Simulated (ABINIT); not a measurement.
# MgO (P6_3mc): G0W0 with ABINIT, start to end, part 3 of 3

How does a plane-wave GW calculation on MgO (P6_3mc) run from the first input to the gap?

ABINIT 10.8.3; PBEsol and many-body steps on it, plane waves. Known limits of the many-body steps: not at the basis limit; coarse k mesh.

So far. Step 4 (Empty states on the mesh, 3×3×4 mesh, 881 bands): On this mesh the gap is 3.365 eV. Step 5 (Screening, 3×3×4 mesh, 873 bands, screening to 500.7 eV): Local fields lower ε∞ by 8 %. On a Γ-centred mesh this coarse the value itself is usually too large, while a short band sum pulls it down.

## Step 6: Self-energy, 3×3×4 mesh, 873 bands, screening to 500.7 eV

The self-energy is evaluated for the states that the input lists, and the levels follow from it, in one-shot runs by the linearised quasiparticle equation.

This step: G0W0 on PBEsol, plane waves, norm-conserving pseudopotentials.

File run.abi:

```
acell 3*1.0 Angstrom
rprim 
  3.307786986490 0.000000000027 0.000000000000
  -1.653893493269 2.864627560595 0.000000000000
  0.000000000000 0.000000000000 4.982881670000
ntypat 2
znucl 12 8
natom 4
typat 1 1 2 2
xred 
  0.333333333333 0.666666666667 0.002159740000
  0.666666666667 0.333333333333 0.502159740000
  0.333333333333 0.666666666667 0.402440260000
  0.666666666667 0.333333333333 0.902440260000
pp_dirpath "pseudos"
pseudos "Mg.upf, O.upf"
ecut 38
ngkpt 3 3 4
nshiftk 1
shiftk 0 0 0
kptopt 1
chksymbreak 0
istwfk *1
occopt 1
irdwfk 1
optdriver 4
nband 873
gwcalctyp 0
ecutsigx 38
symsigma 1
nkptgw 2
kptgw 
  0.0000000000 0.0000000000 0.0000000000
  0.0000000000 0.0000000000 0.5000000000
bdgw 
  14 18
  13 18
ecuteps 18.4
irdscr 1
ppmodel 1
indata_prefix "in"
outdata_prefix "out"
tmpdata_prefix "tmp"
```

On the command line:

```
> OMP_NUM_THREADS=1 mpirun -n 4 abinit run.abi > log
```

Numbers of over 12 decimals in the logs are rounded to 6 here.

The log of the run:

```text
.Version 10.8.3 of ABINIT. v10.8.2 released Aug 2026.

 Symmetries : space group P6_3 m c (#186); Bravais hP (primitive hexag.)
[... echo of the input left out ...]
== DATASET  1 ==================================================================
-   mpi_nproc: 4, omp_nthreads: 1 (-1 if OMP is not activated)

--- !DatasetInfo
iteration_state: {dtset: 1, }
dimensions: {natom: 4, nkpt: 9, mband: 873, nsppol: 1, nspinor: 1, nspden: 1, mpw: 3588, }
cutoff_energies: {ecut:  38.0, pawecutdg:  -1.0, }
electrons: {nelect:   3.20000000E+01, charge:   0.00000000E+00, occopt:   1.00000000E+00, tsmear:   1.00000000E-02, }

 SIGMA: Calculation of the GW corrections

 Based on a program developped by R.W. Godby, V. Olevano, G. Onida, and L. Reining.
 Incorporated in ABINIT by V. Olevano, G.-M. Rignanese, and M. Torrent.
.Using double precision arithmetic ; gwpc =  8

[... cell and pseudopotentials left out ...]
--------------------------------------------------------------------------------

 ==== K-mesh for the wavefunctions ====
 Number of points in the irreducible wedge :     9
[... list of points left out ...]
 Together with 12 symmetry operations and time-reversal symmetry
 yields    36 points in the full Brillouin Zone.

 ==== Q-mesh for screening function ====
 Number of points in the irreducible wedge :     9
[... list of points left out ...]
 Together with 12 symmetry operations and time-reversal symmetry
 yields    36 points in the full Brillouin Zone.

 vcoul_init : cutoff-mode = AUXILIARY_FUNCTION
 q-points for optical limit:   1
     1)      0.000010    0.000020    0.000030
 setmesh: FFT mesh size selected  =    32x   32x   54
          total number of points  =        55296

 Number of electrons calculated from density =   32.0000; Expected =   32.0000
 average of density, n =  0.100431
 r_s =    1.3346
 omega_plasma =   30.5696 [eV]

 === KS Band Gaps ===
  >>>> For spin  1
   Minimum direct gap =   3.3649 [eV], located at k-point      :   0.0000  0.0000  0.0000
   Fundamental gap    =   3.3649 [eV], Top of valence bands at :   0.0000  0.0000  0.0000
                                       Bottom of conduction at :   0.0000  0.0000  0.0000
 SIGMA fundamental parameters:
 PLASMON POLE MODEL  1
 number of plane-waves for SigmaX                 3549
 number of plane-waves for SigmaC and W           1171
 number of plane-waves for wavefunctions          3549
 number of bands                                   873
 number of independent spin polarizations            1
 number of spinorial components                      1
 number of k-points in IBZ                           9
 number of q-points in IBZ                           9
 number of symmetry operations                      12
 number of k-points in BZ                           36
 number of q-points in BZ                           36
 number of frequencies for dSigma/dE                 9
 frequency step for dSigma/dE [eV]                0.25
 number of omega for Sigma on real axis              0
 max omega for Sigma on real axis  [eV]           0.00
 zcut for avoiding poles [eV]                     0.10

 EPSILON^-1 parameters (SCR file):
 dimension of the eps^-1 matrix on file           1171
 dimension of the eps^-1 matrix used              1171
 number of plane-waves for wavefunctions          3549
 number of bands                                   873
 number of q-points in IBZ                           9
 number of frequencies                               2
 number of real frequencies                          1
 number of imag frequencies                          1

 matrix elements of self-energy operator (all in [eV])

 Perturbative Calculation

--- !SelfEnergy_ee
iteration_state: {dtset: 1, }
kpoint     : [   0.000,    0.000,    0.000, ]
spin       : 1
KS_gap     :    3.365
QP_gap     :    5.602
Delta_QP_KS:    2.237
data: !SigmaeeData |
     Band     E0 <VxcDFT>   SigX SigC(E0)      Z dSigC/dE  Sig(E)    E-E0       E
       14   1.814 -19.089 -24.542   3.475   0.789  -0.268 -20.648  -1.559   0.255
       15   1.814 -19.089 -24.542   3.475   0.789  -0.268 -20.648  -1.559   0.255
       16   2.259 -19.446 -24.496   3.246   0.790  -0.265 -20.872  -1.426   0.833
       17   5.624 -10.881  -6.769  -3.164   0.856  -0.169 -10.070   0.811   6.435
       18  10.677 -10.755  -5.478  -3.936   0.854  -0.171  -9.610   1.145  11.822

--- !SelfEnergy_ee
iteration_state: {dtset: 1, }
kpoint     : [   0.000,    0.000,    0.500, ]
spin       : 1
KS_gap     :    6.505
QP_gap     :    9.138
Delta_QP_KS:    2.633
data: !SigmaeeData |
     Band     E0 <VxcDFT>   SigX SigC(E0)      Z dSigC/dE  Sig(E)    E-E0       E
       13   1.638 -18.955 -24.471   3.512   0.788  -0.269 -20.535  -1.580   0.058
       14   1.638 -18.955 -24.471   3.512   0.788  -0.269 -20.535  -1.580   0.058
       15   1.638 -18.955 -24.471   3.512   0.788  -0.269 -20.535  -1.580   0.058
       16   1.638 -18.955 -24.471   3.512   0.788  -0.269 -20.535  -1.580   0.058
       17   8.143 -12.734  -8.127  -3.355   0.841  -0.190 -11.681   1.053   9.196
       18   8.143 -12.734  -8.127  -3.355   0.841  -0.190 -11.681   1.053   9.196

== END DATASET(S) ==============================================================
================================================================================

 -outvars: echo values of variables after computation  --------
           etotal      0.0000000000E+00
            nband         873
             nkpt           9
          spgroup         186
 [... the other variables as echoed above ...]

 Calculation completed.
```

The job ended after 18 min (4 MPI ranks of Arm Neoverse V2, shared host; peak memory 8 GiB).

Numbers from this step:

* G0W0 gap on the points computed: 5.602 eV
* starting gap on the mesh: 3.365 eV
* k of the valence top: 0, 0, 0
* k of the conduction bottom: 0, 0, 0
* Z at the valence top: 0.79
* Z at the conduction bottom: 0.856
* least direct G0W0 gap on the computed points: 5.602 eV

The gap on the mesh goes from 3.36 eV to 5.60 eV, a correction of +2.24 eV.

Limits: finite bands, cutoff and mesh; coarse k mesh. v1 is the top filled band, c1 the lowest empty one. Levels before and after the correction, in eV, zero at the valence-band top of each column:

```
           conduction bottom  valence top
Kohn-Sham               3.36         0.00
     G0W0               5.60         0.00
```

```
             level  energy (eV)
Kohn-Sham  Γ v3-v2       -0.445
Kohn-Sham     Γ v1        0.000
Kohn-Sham     Γ c1        3.365
Kohn-Sham     Γ c2        8.419
     G0W0  Γ v3-v2       -0.578
     G0W0     Γ v1        0.000
     G0W0     Γ c1        5.602
     G0W0     Γ c2       10.989
```

## Step 7: Where the time went

Times are wall times on 4 MPI ranks of Arm Neoverse V2, shared host, good to a factor of about two.

```
                          step     time  share  memory (GiB)
                  ground state     16 s    1 %          0.31
bands along the symmetry lines     18 s    1 %          0.36
      empty states on the mesh  1.8 min    4 %           3.1
                     screening   30 min   59 %           5.6
                   self-energy   18 min   36 %           8.0
```

## Step 8: Results

```json
{
  "PBEsol gap": "3.36 eV, direct",
  "G0W0 gap on the mesh": "5.60 eV",
  "GW settings": "3×3×4 mesh, 873 bands, screening to 500.7 eV, Godby-Needs plasmon pole",
  "known limits": "not at the basis limit; coarse k mesh"
}
```

**Reading.** G0W0 moves the gap on the mesh from 3.36 eV to 5.60 eV (+2.24 eV), with Z of 0.79 and 0.86 at the edges. Local fields lower the RPA ε∞ on this mesh from 3.33 to 3.07; a Γ-centred mesh this coarse tends to raise both, most where the direct gap is narrow, while a short band sum lowers them. Only 2 of the mesh's irreducible points were corrected, so a valley elsewhere could overtake. The dearest step here is «screening». Bands and cutoff are finite, so the gap is not at the basis limit. The miss can reach some tenths of an eV and take either sign; the mesh is an error of its own. In the G0W0 run levels were corrected at 2 k points alone, so a gap called «on the mesh» is the least over those, and an edge elsewhere would be missed. The 3×3×4 mesh is coarse for this cell, which bears on the long-range parts of exchange and screening.

[Paths, hosts, dates, memory and timing lines, banners, echoed tables and standing remarks are left out of the program output.]

[Logs are printed without paths, hosts, clocks, repeated set-up lines and the standing remarks that a program may print on its own settings, such as how far it seeks lower states.]

[Runs of the session that timed out or met a known fault of the program may be left out.]

[Hosts, paths, dates, database ids (printed as entryN), source tags and the programs' standing remarks are cut or masked in the printed files.]

[G0W0 gaps are taken among the corrected bands and points alone; a level outside them can change the order at an edge.]

[Where the unnamed code stands beside ABINIT at settings called matched, ABINIT's density can come from a denser mesh and the files from another edition; pairs whose starting gaps differed by over 0.03 eV were left out, so agreement reads better than it is.]
